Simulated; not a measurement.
## Charge state −1 of S_Cl in AcCl3 (P6_3/m)

How does the lattice of AcCl3 (P6_3/m) respond to S_Cl at charge −1, and which states lie at the filling edge? The model is a cell of 48 host atoms with 1 Cl taken out and 1 S put in.

Main program and level: unnamed code; plane-wave PAW DFT, PBEsol and r2SCAN; relaxation and single points of a defect supercell at fixed charge in a uniform background.

### Step 1. Starting point

The cell holds 48 atoms: 12 Ac, 35 Cl and 1 S. Its edges and angles: a = 13.170 Å, b = 13.170 Å, c = 8.994 Å, α = 90.0°, β = 90.0°, γ = 120.0°. It derives from AcCl3 (space group P6_3/m). Nearest the centre at fractional (0.594, 0.492, 0.625): S47 at 0.00 Å, Ac29 at 3.00 Å, Ac27 at 3.01 Å, Ac3 at 3.01 Å, Cl44 at 3.44 Å, Cl20 at 3.44 Å, Cl36 at 3.47 Å, Cl38 at 3.47 Å. The cell carries charge −1.

Coordinates:

```xyz
48
Lattice="11.4055 6.5849 0.0000 -11.4055 6.5849 0.0000 0.0000 0.0000 8.9940" Properties=species:S:1:pos:R:3 pbc="T T T"
Ac   -3.8018    2.1950    3.3728
Ac    3.8018    2.1950    3.3728
Ac    0.0000    8.7799    3.3728
Ac   -7.6036    4.3900    1.1243
Ac    0.0000    4.3900    1.1243
Ac    7.6036    4.3900    1.1243
Cl   -5.6104    4.5883    3.3728
Cl    1.9933    4.5883    3.3728
Cl   -1.8085   11.1733    3.3728
Cl   -2.9770    4.0204    1.1243
Cl    4.6267    4.0204    1.1243
Cl    0.8248   10.6054    1.1243
Cl    1.8085    1.9966    1.1243
Cl   -1.9933    8.5816    1.1243
Cl    5.6104    8.5816    1.1243
Cl   -0.8248    2.5645    3.3728
Cl   -4.6267    9.1495    3.3728
Cl    2.9770    9.1495    3.3728
Cl   -8.7721    6.0170    3.3728
Cl   -1.1684    6.0170    3.3728
Cl    6.4352    6.0170    3.3728
Cl   -6.4352    7.1529    1.1243
Cl    1.1684    7.1529    1.1243
Cl    8.7721    7.1529    1.1243
Ac   -3.8018    2.1950    7.8698
Ac    3.8018    2.1950    7.8698
Ac    0.0000    8.7799    7.8698
Ac   -7.6036    4.3900    5.6213
Ac    0.0000    4.3900    5.6213
Ac    7.6036    4.3900    5.6213
Cl   -5.6104    4.5883    7.8698
Cl    1.9933    4.5883    7.8698
Cl   -1.8085   11.1733    7.8698
Cl   -2.9770    4.0204    5.6213
Cl    4.6267    4.0204    5.6213
Cl    0.8248   10.6054    5.6213
Cl    1.8085    1.9966    5.6213
Cl   -1.9933    8.5816    5.6213
Cl    5.6104    8.5816    5.6213
Cl   -0.8248    2.5645    7.8698
Cl   -4.6267    9.1495    7.8698
Cl    2.9770    9.1495    7.8698
Cl   -8.7721    6.0170    7.8698
Cl   -1.1684    6.0170    7.8698
Cl    6.4352    6.0170    7.8698
Cl   -6.4352    7.1529    5.6213
S     1.1684    7.1529    5.6213
Cl    8.7721    7.1529    5.6213
```

Known beforehand: the electronic dielectric constant, (3.43, 3.43, 3.72), and the static one, (7.27, 7.27, 9.66), from a response run on this crystal (DFPT, PBEsol) at that run's own cell.

The cell's shortest repeat is 9.0 Å.

### Step 2. Relaxation, PBEsol

Random displacements of about 0.03 Å break the site symmetry at the start, so that the relaxation can reach a distorted minimum if there is one. Forces are taken at the zone centre alone. The cell holds 1 electron more than the neutral one, with a uniform background that keeps it neutral on the whole.

The input, qm1.relax/input.yaml:

```yaml
crystal:
  lattice:
    - [11.40546705, 6.58494953, 0.0]
    - [-11.4054671, 6.58494944, 0.0]
    - [0.0, 0.0, 4.49702315]
  atoms:
    - { symbol: Ac, position: [0.0, 0.33333333, 0.75] }
    - { symbol: Ac, position: [0.33333333, 0.0, 0.75] }
    - { symbol: Ac, position: [0.66666667, 0.66666667, 0.75] }
    - { symbol: Ac, position: [0.0, 0.66666667, 0.25] }
    - { symbol: Ac, position: [0.33333333, 0.33333333, 0.25] }
    - { symbol: Ac, position: [0.66666667, 0.0, 0.25] }
    - { symbol: Cl, position: [0.10244526, 0.59434648, 0.75] }
    - { symbol: Cl, position: [0.43577859, 0.26101315, 0.75] }
    - { symbol: Cl, position: [0.76911192, 0.92767981, 0.75] }
    - { symbol: Cl, position: [0.17476544, 0.43577859, 0.25] }
    - { symbol: Cl, position: [0.50809878, 0.10244526, 0.25] }
    - { symbol: Cl, position: [0.84143211, 0.76911192, 0.25] }
    - { symbol: Cl, position: [0.23088808, 0.07232019, 0.25] }
    - { symbol: Cl, position: [0.56422141, 0.73898685, 0.25] }
    - { symbol: Cl, position: [0.89755474, 0.40565352, 0.25] }
    - { symbol: Cl, position: [0.15856789, 0.23088808, 0.75] }
    - { symbol: Cl, position: [0.49190122, 0.89755474, 0.75] }
    - { symbol: Cl, position: [0.82523456, 0.56422141, 0.75] }
    - { symbol: Cl, position: [0.07232019, 0.84143211, 0.75] }
    - { symbol: Cl, position: [0.40565352, 0.50809878, 0.75] }
    - { symbol: Cl, position: [0.73898685, 0.17476544, 0.75] }
    - { symbol: Cl, position: [0.26101315, 0.82523456, 0.25] }
    - { symbol: Cl, position: [0.59434648, 0.49190122, 0.25] }
    - { symbol: Cl, position: [0.92767981, 0.15856789, 0.25] }
  supercell: [1, 1, 2]
  defects: [{ substitution: { at: 46, symbol: S } }]
total_charge: -1
basis:
  ecutwfc: 420
  xc_grid: 2
hamiltonian:
  xc: pbesol
kpoints:
  mp_grid: { grid: [1, 1, 1] }
scf:
  occupations: { method: fixed }
  max_iter: 60
output:
  forces: true
  charged_corrections: { epsilon: [3.43, 3.43, 3.72], static_epsilon: [7.27, 7.27, 9.66] }
relax:
  f_tol: 0.02
  max_steps: 80
  random_displacement: { amplitude: 0.03, seed: 8415 }
checkpoint:
  write: "../qm1.relax.run"
  compress: false
  write_wavefunctions: true
  write_every: 100000
```

Run with:

```console
dft run input.yaml --threads 4 --pin off --max-ram 7536MiB --backend cpu --events-out ev --progress --plain --runs-dir out
```

Numbers of over 12 decimals in the logs are rounded to 6 here.

Output:

```text
[... repeated set-up lines and file paths are left out, and long positions are rounded to six places ...]
Warning: basis.ecutwfc = 420 eV is below the records' recommended 590 eV, and the density's cutoff is lower with it unless basis.ecutrho_ratio is high enough to keep the records' density cutoff: compare with a run at a higher cutoff
Engine: dft, aarch64-unknown-linux-gnu
Pseudopotentials: kind: paw
Pseudopotential: Ac, paw, valence charge 21, recommended cutoff 590 eV (normal), Ac.paw
Pseudopotential: Cl, paw, valence charge 7, recommended cutoff 420 eV (normal), Cl.paw
Pseudopotential: S, paw, valence charge 6, recommended cutoff 420 eV (normal), S.paw
Functional definition: PBEsol
  exchange = pbesol_x
  correlation = pbesol_c
Crystal: 48 atoms, lattice volume = 1350.985 Å³
Basis set: ecut = 420 eV, 26359 PW (Γ), exchange–correlation on 200×200×144 points (8 copies of the dense FFT grid, shifted against one another)
Bands: 303, of which v1, the nominal top of the filled ones, is band 252 counted from 1 (251 counted from 0)
Symmetry: 1 space group operations
k-points: 1
Non-local potential: Ac, projectors of the file, l = 0: 3, l = 1: 3, l = 2: 3, l = 3: 3
Non-local potential: Cl, projectors of the file, l = 0: 2, l = 1: 2, l = 2: 2
Non-local potential: S, projectors of the file, l = 0: 2, l = 1: 2, l = 2: 2
PAW form: soft (Blöchl's): semilocal exchange-correlation on the pseudo side does not see the compensation charge
PAW frozen core: Ac, regenerated for the run's functional, and the local potential with it (the file was generated under x = pbe(κ = 0.804, μ = 0.219515), c = pbe(β = 0.066725))
PAW frozen core: Cl, regenerated for the run's functional, and the local potential with it (the file was generated under x = pbe(κ = 0.804, μ = 0.219515), c = pbe(β = 0.066725))
PAW frozen core: S, regenerated for the run's functional, and the local potential with it (the file was generated under x = pbe(κ = 0.804, μ = 0.219515), c = pbe(β = 0.066725))
PAW one-centre angular grid: Ac, 590 points (default); XC on 64 Gauss nodes
PAW one-centre angular grid: Cl, 110 points (default); XC on 64 Gauss nodes
PAW one-centre angular grid: S, 110 points (default); XC on 64 Gauss nodes
Initial density: superposition of atomic densities (chi_scale 0.1, normalization cell, long waves kept (reshape's long-wave potential 0.18 eV rms))
Initial wavefunctions: pseudopotential atomic-orbital guess
Functional: x = pbesol(κ = 0.804, μ = 0.123457), c = pbesol(β = 0.046)
SCF iter   1: F=—  HF=-228475.890450 eV  |F-HF|=—  |Δ(HF+E_count)|=         —  Δρ=6.94e-2  dr2=1.89e2  ethr=3.10e-3  ⟨swp⟩=17.0  Hψ=1751  notcnv=0  defer=50
preconditioner: auto → Resta (q_TF=auto, 2.315 Å⁻¹)  ε∞=4.0  [insulator: Δε(μ)=2.124 eV  Ē_g=11.015 eV  n_scr=282 (ndim 8)  ℏωp=19.2 eV  f_vac=0.089  ε∞_Penn≈4.0  vacuum switching on, ρ_ref=8.8e-3 e/Å³]
SCF iter   2: F=—  HF=-228426.988041 eV  |F-HF|=—  |Δ(HF+E_count)|=    4.89e1  Δρ=1.90e-2  dr2=1.18e1  ethr=3.10e-3  ⟨swp⟩=11.0  Hψ=1234  notcnv=0  defer=46
SCF iter   3: F=—  HF=-228423.697213 eV  |F-HF|=—  |Δ(HF+E_count)|=    3.29e0  Δρ=9.61e-3  dr2=2.33e0  ethr=2.34e-3  ⟨swp⟩=5.0  Hψ=425  notcnv=0  defer=49
SCF iter   4: F=—  HF=-228423.845567 eV  |F-HF|=—  |Δ(HF+E_count)|=   1.48e-1  Δρ=2.28e-3  dr2=7.09e-2  ethr=4.62e-4  ⟨swp⟩=6.0  Hψ=716  notcnv=0  defer=50
SCF iter   5: F=—  HF=-228424.011988 eV  |F-HF|=—  |Δ(HF+E_count)|=   1.66e-1  Δρ=7.23e-4  dr2=8.92e-3  ethr=1.41e-5  ⟨swp⟩=7.0  Hψ=379  notcnv=0  defer=50
SCF iter   6: F=—  HF=-228424.046344 eV  |F-HF|=—  |Δ(HF+E_count)|=   3.44e-2  Δρ=2.47e-4  dr2=1.22e-3  ethr=1.77e-6  ⟨swp⟩=4.0  Hψ=425  notcnv=0  defer=49
SCF iter   7: F=—  HF=-228424.060706 eV  |F-HF|=—  |Δ(HF+E_count)|=   1.44e-2  Δρ=7.16e-5  dr2=9.05e-5  ethr=2.42e-7  ⟨swp⟩=3.0  Hψ=372  notcnv=0  defer=49
SCF iter   8: F=—  HF=-228424.065291 eV  |F-HF|=—  |Δ(HF+E_count)|=   4.59e-3  Δρ=2.22e-5  dr2=9.01e-6  ethr=1.98e-9  ⟨swp⟩=6.0  Hψ=1132  notcnv=0
SCF iter   9: F=—  HF=-228424.065640 eV  |F-HF|=—  |Δ(HF+E_count)|=   3.49e-4  Δρ=6.08e-6  dr2=5.88e-7  ethr=1.79e-9  ⟨swp⟩=3.0  Hψ=951  notcnv=0
SCF iter  10: F=-228424.065668 eV  HF=-228424.065668 eV  |F-HF|=5.55e-7  |Δ(HF+E_count)|=   2.72e-5  Δρ=1.58e-6  dr2=3.34e-8  ethr=1.17e-10  ⟨swp⟩=1.0  Hψ=732  notcnv=0
SCF 1 converged in 10 iterations: F = -228424.065668 eV  dr2 = 3.34e-8
  greatest PAW one-centre occupation: 0.994 electrons in one spin orbital (limit 2), on the Ac atom at site 26 (counted from 0), in its partial waves of l = 2
relax step   1: F+E_penalty+E_count = -228424.06566813 eV  Δ(F+E_penalty+E_count) = +0.000e0 eV  max|allowed force component| = 1.301e0 eV/Å  Δτ_max = 0.0000 Å  (10 SCF iters, dr2 threshold 1.00e-5 eV, accepted)
[... the SCF cycles and remarks between the steps are left out from here to the last step ...]
relax step   2: F+E_penalty+E_count = -228424.44913127 eV  Δ(F+E_penalty+E_count) = -3.835e-1 eV  max|allowed force component| = 7.493e-1 eV/Å  Δτ_max = 0.1949 Å  (7 SCF iters, dr2 threshold 1.00e-4 eV, accepted)
relax step   3: F+E_penalty+E_count = -228424.56204873 eV  Δ(F+E_penalty+E_count) = -1.129e-1 eV  max|allowed force component| = 1.612e-1 eV/Å  Δτ_max = 0.0779 Å  (7 SCF iters, dr2 threshold 3.51e-5 eV, accepted)
relax step   4: F+E_penalty+E_count = -228424.58483914 eV  Δ(F+E_penalty+E_count) = -2.279e-2 eV  max|allowed force component| = 5.040e-2 eV/Å  Δτ_max = 0.0430 Å  (6 SCF iters, dr2 threshold 1.62e-6 eV, accepted)
SCF iter   1: F=—  HF=-228424.585307 eV  |F-HF|=—  |Δ(HF+E_count)|=         —  Δρ=2.90e-4  dr2=1.53e-3  ethr=3.34e-6  ⟨swp⟩=6.0  Hψ=686  notcnv=0  defer=49
SCF iter   2: F=—  HF=-228424.584745 eV  |F-HF|=—  |Δ(HF+E_count)|=   5.62e-4  Δρ=1.30e-4  dr2=1.83e-4  ethr=3.04e-7  ⟨swp⟩=2.0  Hψ=557  notcnv=0  defer=49
SCF iter   3: F=—  HF=-228424.584880 eV  |F-HF|=—  |Δ(HF+E_count)|=   1.35e-4  Δρ=3.45e-5  dr2=9.42e-6  ethr=3.63e-8  ⟨swp⟩=2.0  Hψ=478  notcnv=0  defer=47
SCF iter   4: F=—  HF=-228424.585968 eV  |F-HF|=—  |Δ(HF+E_count)|=   1.09e-3  Δρ=5.70e-6  dr2=4.90e-7  ethr=1.87e-9  ⟨swp⟩=2.0  Hψ=478  notcnv=0  defer=47
SCF iter   5: F=-228424.585980 eV  HF=-228424.585978 eV  |F-HF|=1.45e-6  |Δ(HF+E_count)|=   1.05e-5  Δρ=1.82e-6  dr2=5.46e-8  ethr=1.98e-11  ⟨swp⟩=5.0  Hψ=1067  notcnv=0
SCF 5 converged in 5 iterations: F = -228424.585980 eV  dr2 = 5.46e-8
relax step   5: F+E_penalty+E_count = -228424.58597952 eV  Δ(F+E_penalty+E_count) = -1.140e-3 eV  max|allowed force component| = 7.160e-3 eV/Å  Δτ_max = 0.0134 Å  (5 SCF iters, accepted)
NSCF: frozen V_eff on 1 k-points
the band table was solved once a step of the walk had ended and its energy, with any forces and stress, was formed, with the checks that follow a solve (1565 applications of the Hamiltonian). They found nothing against the state; [...]
SCF converged after 5 iterations
Free energy (F): -228424.585980 eV
Harris-Foulkes:  -228424.585978 eV  (|F-HF|=1.45e-6)
Internal energy: -228424.585980 eV  (E = F + TS)
E sigma→0 (E₀):  -228424.585980 eV
Fermi energy:    6.385635 eV
--- Per-component energies (eV) ---
  E_band       = -9066.099090
  E_kinetic    = 10535.229538
  E_local      = -59224.558948  (includes V_loc(G=0)·N_el)
  E_nonlocal   = 8661.927080
  E_hartree    = 21584.474557
  E_xc         = -11195.732154
  E_vxc        = -7053.997466  (∫ρ·V_xc dr)
  E_paw        = -160792.089524  (= ΣΔE_a)
  E_vpaw       = -5154.536370  (= ΣTr[D̂ρ^β])
  E_aug_tail   = 0.886005  (compensation charges beyond the density's cutoff)
  E_ewald      = -38000.383315
  E_core_change = 5.660780  (= ΣΔE_core)
  E_smearing   = -0.000000  (= −TS)
  E_closure    = 0.000000  (closes the sum)
  E_deformation_potential = -13.394845  (in the stress; not in F)
  Σ components = -228424.585980   (vs F -228424.585980, Δ=0.00e0)
--- Forces (eV/Å), atoms counted from 1 ---
  atom   1  Ac    -0.00237665     0.00240721    -0.00177774
  atom   2  Ac    -0.00301346     0.00293793    -0.00181587
  atom   3  Ac     0.00196393    -0.00297952    -0.00535658
  [... 14 atoms left out ...]
  atom  18  Cl     0.00001475     0.00230716    -0.00043602
  [... 1 atom left out ...]
  atom  20  Cl    -0.00109461     0.00340082     0.00265660
  [... 6 atoms left out ...]
  atom  27  Ac     0.00173202    -0.00129226     0.00660414
  [... 1 atom left out ...]
  atom  29  Ac     0.00560287     0.00173790    -0.00098722
  [... 6 atoms left out ...]
  atom  36  Cl     0.00027129     0.00103410    -0.00054742
  [... 1 atom left out ...]
  atom  38  Cl    -0.00715796     0.00327485    -0.00047489
  [... 3 atoms left out ...]
  atom  42  Cl    -0.00033074     0.00130881    -0.00030300
  [... 1 atom left out ...]
  atom  44  Cl     0.00102892     0.00364673    -0.00197563
  [... 2 atoms left out ...]
  atom  47  S      0.00311651     0.00039024     0.00374576
  [... 1 atom left out ...]
  max |Σ_I F_I| component: 2.77e-4 eV/Å
--- Charged-cell corrections in eV (Makov–Payne, q = -1.000 e, ε = [7.270, 7.270, 9.660]) ---
  F (periodic)     = -228424.585980  (uncorrected; the corrections below are reported, never added to it)
  E_corr1          = +0.217000  (monopole, q²α_M/2ε̄L, of the cell on which ε is isotropic)
  F Makov-Payne    = -228424.368979  (F + E_corr1; no measured alignment; for a localised charge, not one spread in a band: unchecked)
  no potential alignment in this run, which stands beside a crystal: run the host's input off dft write-host-input, and read the two finished runs by dft place-levels (neither reads a slab, a wire or a sheet, whose cell leaves a vacuum)
--- Band table (eV) ---
  k-point 0: bands = ["-67.1240", "-67.1238", "-67.1236", "-67.1235", [... 295 left out ...] "11.7895", "11.8473", "11.8519", "11.8789"]
--- Relaxed structure (5 steps of the walk, 5 accepted, 0 SCFs on fresh bases) ---
  F+E_penalty+E_count = -228424.58597952 eV   max|allowed force component| = 7.160e-3 eV/Å
  atoms:
    - { symbol: Ac, position: [0.001436, 0.333441, 0.375665] }
    - { symbol: Ac, position: [0.333468, 0.001128, 0.375279] }
    - { symbol: Ac, position: [0.662073, 0.659322, 0.383277] }
    [... 14 atoms left out ...]
    - { symbol: Cl, position: [0.828350, 0.563103, 0.373885] }
    [... 1 atom left out ...]
    - { symbol: Cl, position: [0.399857, 0.509820, 0.367227] }
    [... 6 atoms left out ...]
    - { symbol: Ac, position: [0.662022, 0.659236, 0.866758] }
    [... 1 atom left out ...]
    - { symbol: Ac, position: [0.347180, 0.345061, 0.625081] }
    [... 6 atoms left out ...]
    - { symbol: Cl, position: [0.846525, 0.774819, 0.625089] }
    [... 1 atom left out ...]
    - { symbol: Cl, position: [0.561815, 0.743742, 0.625066] }
    [... 3 atoms left out ...]
    - { symbol: Cl, position: [0.828366, 0.563105, 0.876272] }
    [... 1 atom left out ...]
    - { symbol: Cl, position: [0.399820, 0.509838, 0.882878] }
    [... 2 atoms left out ...]
    - { symbol: S, position: [0.593945, 0.496303, 0.624952] }
    [... 1 atom left out ...]
```

Run time: 75 s. Hardware: 4 threads of Arm Neoverse V1, shared host; peak memory 2.6 GiB; 4.7 min of CPU time.

Step by step:

| step | energy less that of the first step (eV) | largest force component (eV/Å) |
| --- | --- | --- |
| 1 | 0.0000 | 1.3009 |
| 2 | -0.3835 | 0.7493 |
| 3 | -0.4964 | 0.1612 |
| 4 | -0.5192 | 0.0504 |
| 5 | -0.5203 | 0.0072 |

The atoms that moved most (Å, from the sites as typed, ahead of the random displacement, the mean shift of all atoms taken out):

| atom | dx | dy | dz | length |
| --- | --- | --- | --- | --- |
| Ac29 | 0.025 | 0.166 | 0.000 | 0.168 |
| Ac27 | 0.033 | -0.082 | -0.075 | 0.116 |
| Ac3 | 0.032 | -0.081 | 0.074 | 0.115 |
| Cl44 | -0.085 | -0.030 | 0.070 | 0.114 |
| Cl20 | -0.085 | -0.030 | -0.071 | 0.114 |
| Cl38 | -0.081 | 0.013 | 0.000 | 0.082 |
| Cl36 | -0.006 | 0.068 | 0.000 | 0.069 |
| S47 | -0.054 | 0.024 | -0.001 | 0.059 |

The largest force component ends at 0.0072 eV/Å, within the tolerance of 0.02 eV/Å. The energy fell by 0.52 eV, counted from the randomly displaced start.

Neighbours of S47 at the end:

| atom | distance (Å) |
| --- | --- |
| Ac29 | 2.838 |
| Ac3 | 2.866 |
| Ac27 | 2.866 |
| Cl38 | 3.490 |
| Cl36 | 3.510 |
| Cl20 | 3.520 |
| Cl44 | 3.522 |
| Cl18 | 3.562 |
| Cl42 | 3.564 |
| Cl8 | 3.583 |
| Cl32 | 3.585 |

(Continued in part 2 of 2.)

[Logs are printed without paths, hosts, clocks, repeated set-up lines and the standing remarks that a program may print on its own settings, such as how far it seeks lower states.]

[Hosts, paths, dates, database ids (printed as entryN), source tags and the programs' standing remarks are cut or masked in the printed files.]

[A defect's name tells the site on which it was built; relaxed atoms can leave that site.]

[For some hosts the program warned that the k-mesh of the response run may be too coarse for force constants and the static dielectric constant; such warnings are not shown here.]
